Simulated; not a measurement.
# Collinear magnetic orders of MnPd3, part 2 of 2

A self-consistent run ends on one state, which hangs on the start. Several orders of MnPd3 are therefore started and their energies compared.

Plane-wave spin-polarised DFT; first run at PBE; each input names its own settings.

So far, largest site moment (μB): step 2 (run 1 (ferro ++)) 3.94; step 3 (start 2: antiferro +−) 3.90; step 4 (order 3, typed as antiferro q=(1/2,1/2,1/2) +−+−) 3.91; step 5 (start 4: antiferro q=(0,0,1/2) +−−+) 3.93.

In doubt: couplings from runs with rigid moments are approximate, which bears on exchange couplings and what follows from them.

## (6) Order 5, typed as antiferro q=(1/2,1/2,1/2) +−−+

Level of this step: PBE; plane-wave spin-polarised DFT, collinear, default PAW files, self-consistent single point.

The density is converged from the given moments; the state reached depends on that start.

The cell is doubled to 16 atoms to hold this order.

File input.yaml:

```yaml
crystal:
  lattice:
    - [-3.913, 3.913, 15.496]
    - [0.0, 0.0, 15.496]
    - [0.0, 3.913, 0.0]
  atoms:
    - { symbol: Mn, position: [0.0, 0.12465, 0.0], spin: 3.5 }
    - { symbol: Mn, position: [0.5, 0.12465, 0.0], spin: -3.5 }
    - { symbol: Mn, position: [0.0, 0.87535, 0.0], spin: -3.5 }
    - { symbol: Mn, position: [0.5, 0.87535, 0.0], spin: 3.5 }
    - { symbol: Pd, position: [0.0, 0.25, 0.5] }
    - { symbol: Pd, position: [0.5, 0.25, 0.5] }
    - { symbol: Pd, position: [0.5, 0.75, 0.5] }
    - { symbol: Pd, position: [0.0, 0.75, 0.5] }
    - { symbol: Pd, position: [0.0, 0.0, 0.5] }
    - { symbol: Pd, position: [0.5, 0.0, 0.5] }
    - { symbol: Pd, position: [0.5, 0.5, 0.5] }
    - { symbol: Pd, position: [0.0, 0.5, 0.5] }
    - { symbol: Pd, position: [0.0, 0.3745, 0.0] }
    - { symbol: Pd, position: [0.5, 0.3745, 0.0] }
    - { symbol: Pd, position: [0.0, 0.6255, 0.0] }
    - { symbol: Pd, position: [0.5, 0.6255, 0.0] }
magnetization:
  spin_polarized: true
kpoints:
  mp_grid: { grid: [6, 12, 12] }
hamiltonian:
  xc: pbe
scf:
  occupations: { method: fermi_dirac, width: 0.1 }
  lower_state_search: "off"
checkpoint:
  write: ground.run
  compress: false
  write_wavefunctions: false
  write_every: 100000
```

Launch:

```bash
$ dft run input.yaml --threads 4 --pin off --max-ram 8192MiB --backend cpu --events-out ev --progress --plain --runs-dir out
```

Numbers of over 12 decimals in the logs are rounded to 6 here.

Output:

```text
[...]
Crystal: 16 atoms, lattice volume = 237.268 Å³
Basis set: ecut = 420 eV, 4675 PW (Γ)
Bands: 174, of which v1, the nominal top of the filled ones, is band 138 counted from 1 (137 counted from 0)
Symmetry: 16 space group operations
[...]
k-points: 100 of 864
[...]
Starting moments: Σ|m| = 14 μB on 4 of 16 sites
[...]
Free energy (F): -99273.075184 eV
[...]
Internal energy: -99272.604467 eV  (E = F + TS)
E sigma→0 (E₀):  -99272.839826 eV
Entropy (-TS):   -0.470717 eV (-29.420 meV/atom)
Fermi energy:    18.461820 eV
[...]
[key lines of the parts left out:]
SCF converged after 15 iterations
Magnetization: 0.0000 μB (138.0000 up, 138.0000 down)
```

The job ended after 77 s (4 threads of Intel Xeon Platinum 8488C (Sapphire Rapids), shared host; peak memory 4.5 GiB).

The run ends antiferromagnetic, with moments up to 3.93 μB, 1.39 meV an atom above the first run in free energy.

## (7) Run 6 (antiferro q=(0,1/2,0) +−+−)

This order needs a doubled cell of 16 atoms.

This run holds the same structure in another cell (a 16.454 → 8.227 Å, b 15.496 → 16.454 Å, c 3.913 → 8.227 Å, α 90.0 → 152.5°, β 76.2 → 152.5°, γ 19.7 → 39.3°).

File input.yaml:

```yaml
crystal:
  lattice:
    - [-1.9565, 1.9565, 7.748]
    - [3.913, -3.913, 15.496]
    - [1.9565, 1.9565, -7.748]
  atoms:
    - { symbol: Mn, position: [0.12465, 0.062325, 0.0], spin: 3.5 }
    - { symbol: Mn, position: [0.12465, 0.562325, 0.0], spin: -3.5 }
    - { symbol: Mn, position: [0.87535, 0.437675, 0.0], spin: 3.5 }
    - { symbol: Mn, position: [0.87535, 0.937675, 0.0], spin: -3.5 }
    - { symbol: Pd, position: [0.75, 0.125, 0.5] }
    - { symbol: Pd, position: [0.75, 0.625, 0.5] }
    - { symbol: Pd, position: [0.25, 0.375, 0.5] }
    - { symbol: Pd, position: [0.25, 0.875, 0.5] }
    - { symbol: Pd, position: [0.5, 0.0, 0.5] }
    - { symbol: Pd, position: [0.5, 0.5, 0.5] }
    - { symbol: Pd, position: [0.0, 0.25, 0.5] }
    - { symbol: Pd, position: [0.0, 0.75, 0.5] }
    - { symbol: Pd, position: [0.3745, 0.18725, 0.0] }
    - { symbol: Pd, position: [0.3745, 0.68725, 0.0] }
    - { symbol: Pd, position: [0.6255, 0.31275, 0.0] }
    - { symbol: Pd, position: [0.6255, 0.81275, 0.0] }
magnetization:
  spin_polarized: true
kpoints:
  mp_grid: { grid: [12, 6, 12] }
hamiltonian:
  xc: pbe
scf:
  occupations: { method: fermi_dirac, width: 0.1 }
  lower_state_search: "off"
checkpoint:
  write: ground.run
  compress: false
  write_wavefunctions: false
  write_every: 100000
```

Output:

```text
[...]
Crystal: 16 atoms, lattice volume = 237.268 Å³
Basis set: ecut = 420 eV, 4671 PW (Γ), FFT grids on a1+a3, a2+2a3, a3
Bands: 174, of which v1, the nominal top of the filled ones, is band 138 counted from 1 (137 counted from 0)
Symmetry: 4 space group operations
[...]
k-points: 242 of 864
[...]
Starting moments: Σ|m| = 14 μB on 4 of 16 sites
[...]
Free energy (F): -99273.201736 eV
[...]
Internal energy: -99272.749600 eV  (E = F + TS)
E sigma→0 (E₀):  -99272.975668 eV
Entropy (-TS):   -0.452136 eV (-28.259 meV/atom)
Fermi energy:    18.469426 eV
[...]
[key lines of the parts left out:]
SCF converged after 17 iterations
Magnetization: 0.0000 μB (138.0000 up, 138.0000 down)
```

It took 3.6 min on 4 threads; peak memory 7.1 GiB.

The run ends antiferromagnetic, with moments up to 3.91 μB, 6.52 meV an atom below the first run in free energy.

## (8) Energies of the orders

Lowest of the starts tried; no proof of the ground state. Ranking, by row:

```tsv
typed order	final state	order kept	energy over the lowest (meV an atom)	energy (meV a magnetic atom)	largest moment (μB)	net moment (μB a cell)	atoms
antiferro +-	antiferromagnetic	yes	0	0	3.899	0	8
antiferro q=(1/2,1/2,1/2) +-+-	antiferromagnetic	yes	1.49	5.961	3.91	0	16
antiferro q=(0,1/2,0) +-+-	antiferromagnetic	yes	10.37	41.49	3.906	0	16
ferro ++	ferromagnetic	yes	16.89	67.55	3.942	9.158	8
antiferro q=(1/2,1/2,1/2) +--+	antiferromagnetic	yes	18.28	73.13	3.932	0	16
antiferro q=(0,0,1/2) +--+	antiferromagnetic	yes	18.67	74.68	3.926	0	16
```

## (9) Against a Heisenberg model

Couplings from a run on the lowest state (rigid moments), the nearest shells, then any above a tenth of the largest J:

```tsv
pair	distance (Å)	mean J (meV)	range within the shell (meV)
Mn–Mn	3.86	1.67	0
Mn–Mn	3.91	2.40	0
Mn–Mn	4.77	-4.68	0
Mn–Mn	5.50	-1.73	0
Mn–Mn	5.53	-1.02	0
Mn–Mn	6.75	0.386	0
Mn–Mn	7.31	-1.36	0
Mn–Mn	7.83	-0.446	0
Mn–Mn	11.07	-0.510	0
```

With E = −Σ J e·e over ordered pairs, summed pair by pair out to 11.74 Å, the orders cost (meV a magnetic atom):

```tsv
typed order	self-consistent	from the couplings
antiferro +-	0.0	0.0
antiferro q=(1/2,1/2,1/2) +-+-	6.0	10.8
antiferro q=(0,1/2,0) +-+-	41.5	35.0
ferro ++	67.6	73.3
antiferro q=(1/2,1/2,1/2) +--+	73.1	57.9
antiferro q=(0,0,1/2) +--+	74.7	63.9
```

## (10) Results

```yaml
lowest_state_found: antiferromagnetic (typed antiferro +−)
largest_site_moment_in_that_state: 3.90 μB
net_moment_a_cell_in_that_state: 0 μB
next_state: antiferromagnetic, 5.96 meV a magnetic atom higher
```

In words: Of the runs that finished, the antiferromagnetic state from the start «antiferro +−» lies lowest, with moments up to 3.90 μB, 6.0 meV a magnetic atom below the next, another antiferromagnetic state. The moments on Mn change by no more than 2 % between the orders, so they keep their size. The couplings rank the orders otherwise than the self-consistent runs; why was not tested. These are free energies at a smearing of 0.1 eV; extrapolated to zero width the step to the next state is 7.01 meV a magnetic atom.

**Limits.** Only free energies at a smearing of 0.1 eV are compared; with states at the Fermi level the differences shift at zero width. Only 6 distinct collinear end states were compared; further patterns, canted and longer-period orders are not in the ranking. The cell is a database entry; whether it is the phase that this substance takes at low temperature was not checked, so the results belong to this structure alone. The program's own search for lower states was off in the run that this rests on.

[Logs and program files are shortened in this print: banners, set-up blocks, solver, clock and traceback lines can be left out without a mark of their own.]

[Logs are printed without paths, hosts, clocks, repeated set-up lines and the standing remarks that a program may print on its own settings, such as how far it seeks lower states.]

[Hosts, paths, dates, database ids (printed as entryN), source tags and the programs' standing remarks are cut or masked in the printed files.]

[Where a cell is said to come from a database of computed structures, the database is the Materials Project.]
